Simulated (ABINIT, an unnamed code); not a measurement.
# CaGaSiH (P3m1): G0W0 on several meshes in ABINIT, part 2 of 2

How does the mesh move the gap of CaGaSiH (P3m1)?

ABINIT 10.8.3; LDA and many-body steps on it, plane waves. Known limits of the many-body steps: not at the basis limit; mesh may overstate the screening; no spin-orbit coupling; coarse k mesh.

So far. Step 4 (3×3×2): The gap on the mesh goes from 0.31 eV to 1.10 eV, a correction of +0.79 eV. Step 5 (Empty states on the mesh, 3×3×4 mesh, 69 bands): On this mesh the gap is 0.308 eV.

### 7. 3×3×4

This step: G0W0 on LDA, plane waves, norm-conserving pseudopotentials.

File run.abi:

```
acell 3*1.0 Angstrom
rprim 
  4.091099999987 0.000000000003 0.000000000000
  -2.045549999996 3.542996529410 0.000000000000
  0.000000000000 0.000000000000 4.762800000000
ntypat 4
znucl 20 31 14 1
natom 4
typat 1 2 3 4
xred 
  0.333333333333 0.666666666667 0.000000000000
  -0.000000000000 0.000000000000 0.556800000000
  0.666666666667 0.333333333333 0.433700000000
  -0.000000000000 0.000000000000 0.925000000000
pp_dirpath "pseudos"
pseudos "Ca.upf, Ga.upf, Si.upf, H.upf"
ecut 45
ngkpt 3 3 4
nshiftk 1
shiftk 0 0 0
kptopt 1
chksymbreak 0
istwfk *1
occopt 1
irdwfk 1
optdriver 4
nband 63
gwcalctyp 0
ecutsigx 45
symsigma 1
nkptgw 3
kptgw 
  0.0000000000 0.0000000000 0.5000000000
  0.3333333333 0.3333333333 0.0000000000
  0.0000000000 0.0000000000 0.0000000000
bdgw 
  16 21
  17 20
  17 21
ecuteps 4.2
irdscr 1
ppmodel 1
indata_prefix "in"
outdata_prefix "out"
tmpdata_prefix "tmp"
```

Run with:

```
$ OMP_NUM_THREADS=1 mpirun -n 4 abinit run.abi > log
```

Numbers of over 12 decimals in the logs are rounded to 6 here.

Output:

```text
.Version 10.8.3 of ABINIT. v10.8.2 released Aug 2026.

 Symmetries : space group P3 m 1 (#156); Bravais hP (primitive hexag.)
[... echo of the input left out ...]
== DATASET  1 ==================================================================
-   mpi_nproc: 4, omp_nthreads: 1 (-1 if OMP is not activated)

--- !DatasetInfo
iteration_state: {dtset: 1, }
dimensions: {natom: 4, nkpt: 10, mband: 63, nsppol: 1, nspinor: 1, nspden: 1, mpw: 6735, }
cutoff_energies: {ecut:  45.0, pawecutdg:  -1.0, }
electrons: {nelect:   3.60000000E+01, charge:   0.00000000E+00, occopt:   1.00000000E+00, tsmear:   1.00000000E-02, }

 SIGMA: Calculation of the GW corrections

 Based on a program developped by R.W. Godby, V. Olevano, G. Onida, and L. Reining.
 Incorporated in ABINIT by V. Olevano, G.-M. Rignanese, and M. Torrent.
.Using double precision arithmetic ; gwpc =  8

[... cell and pseudopotentials left out ...]
--------------------------------------------------------------------------------

 ==== K-mesh for the wavefunctions ====
 Number of points in the irreducible wedge :    10
[... list of points left out ...]
 Together with  6 symmetry operations and time-reversal symmetry
 yields    36 points in the full Brillouin Zone.

 ==== Q-mesh for screening function ====
 Number of points in the irreducible wedge :    10
[... list of points left out ...]
 Together with  6 symmetry operations and time-reversal symmetry
 yields    36 points in the full Brillouin Zone.

 vcoul_init : cutoff-mode = AUXILIARY_FUNCTION
 q-points for optical limit:   1
     1)      0.000010    0.000020    0.000030
 setmesh: FFT mesh size selected  =    45x   45x   60
          total number of points  =       121500

 Number of electrons calculated from density =   36.0000; Expected =   36.0000
[...]
number of plane-waves for wavefunctions          6717
 number of bands                                    63
 number of q-points in IBZ                          10
 number of frequencies                               2
 number of real frequencies                          1
 number of imag frequencies                          1

 matrix elements of self-energy operator (all in [eV])

 Perturbative Calculation

--- !SelfEnergy_ee
iteration_state: {dtset: 1, }
kpoint     : [   0.000,    0.000,    0.500, ]
spin       : 1
KS_gap     :    1.210
QP_gap     :    2.096
Delta_QP_KS:    0.886
data: !SigmaeeData |
     Band     E0 <VxcDFT>   SigX SigC(E0)      Z dSigC/dE  Sig(E)    E-E0       E
       16   5.770 -11.947 -13.175   1.279   0.778  -0.286 -11.907   0.040   5.810
       17   5.770 -11.947 -13.175   1.279   0.778  -0.286 -11.907   0.040   5.810
       18   6.122 -11.191 -12.021   0.810   0.778  -0.285 -11.206  -0.015   6.107
[...]
--- !SelfEnergy_ee
iteration_state: {dtset: 1, }
kpoint     : [   0.333,    0.333,    0.000, ]
spin       : 1
KS_gap     :    1.331
QP_gap     :    2.098
Delta_QP_KS:    0.767
data: !SigmaeeData |
     Band     E0 <VxcDFT>   SigX SigC(E0)      Z dSigC/dE  Sig(E)    E-E0       E
[...]
--- !SelfEnergy_ee
iteration_state: {dtset: 1, }
kpoint     : [   0.000,    0.000,    0.000, ]
spin       : 1
KS_gap     :    1.808
QP_gap     :    2.372
Delta_QP_KS:    0.564
data: !SigmaeeData |
     Band     E0 <VxcDFT>   SigX SigC(E0)      Z dSigC/dE  Sig(E)    E-E0       E
[...]
20   8.904 -11.262  -6.290  -4.014   0.778  -0.285 -10.516   0.746   9.650
       21   8.904 -11.262  -6.290  -4.014   0.778  -0.285 -10.516   0.746   9.650

== END DATASET(S) ==============================================================
================================================================================

 -outvars: echo values of variables after computation  --------
           etotal      0.0000000000E+00
            nband          63
             nkpt          10
          spgroup         156
 [... the other variables as echoed above ...]

 Calculation completed.
```

Numbers from this step:

```yaml
g0w0_gap_on_the_points_computed: 1.165 eV
starting_gap_on_the_mesh: 0.3078 eV
k_of_the_valence_top: 0, 0, 0.5
k_of_the_conduction_bottom: 0.3333, 0.3333, 0
z_at_the_valence_top: 0.778
z_at_the_conduction_bottom: 0.791
least_direct_g0w0_gap_on_the_computed_points: 2.096 eV
```

Against G0W0 in ABINIT (3×3×2 mesh, 63 bands, screening to 114.3 eV, Godby-Needs plasmon pole), the gap moves by +0.065 eV.

### 8. Side by side

```csv
run,mesh,bands,screening cutoff (eV),DFT gap (eV),gap on the mesh (eV),direct (eV),ε∞ used
3×3×2,3×3×2,63,114.3,0.308,1.100,2.029,35.71
3×3×4,3×3×4,63,114.3,0.308,1.165,2.096,29.88
```

### 9. Outcome

```yaml
3x3x2: 1.100 eV
3x3x4: 1.165 eV
known_limits: not at the basis limit; mesh may overstate the screening; no spin-orbit coupling; coarse k mesh
```

In words: 3×3×4: +0.065 eV against 3×3×2. Bands and cutoff are finite, so the gap is not at the basis limit. The miss can reach some tenths of an eV and take either sign; the mesh is an error of its own. In the G0W0 runs levels were corrected at 3 k points alone, so a gap called «on the mesh» is the least over those, and an edge elsewhere would be missed. A denser mesh or path gives a starting gap of 0.11 eV: the GW mesh misses a band edge, so its gaps are not the fundamental one. The 3×3×2 mesh is coarse for this cell, which bears on the long-range parts of exchange and screening. The RPA ε∞ on this mesh reaches over 25; with a narrow direct gap a coarse mesh can overstate it, and the correction is then too small. The many-body steps are scalar-relativistic: spin-orbit coupling is not in them.

[Paths, hosts, dates, memory and timing lines, banners, echoed tables and standing remarks are left out of the program output.]

[Logs are printed without paths, hosts, clocks, repeated set-up lines and the standing remarks that a program may print on its own settings, such as how far it seeks lower states.]

[Runs of the session that timed out or met a known fault of the program may be left out.]

[Hosts, paths, dates, database ids (printed as entryN), source tags and the programs' standing remarks are cut or masked in the printed files.]

[G0W0 gaps are taken among the corrected bands and points alone; a level outside them can change the order at an edge.]

[Where the unnamed code stands beside ABINIT at settings called matched, ABINIT's density can come from a denser mesh and the files from another edition; pairs whose starting gaps differed by over 0.03 eV were left out, so agreement reads better than it is.]
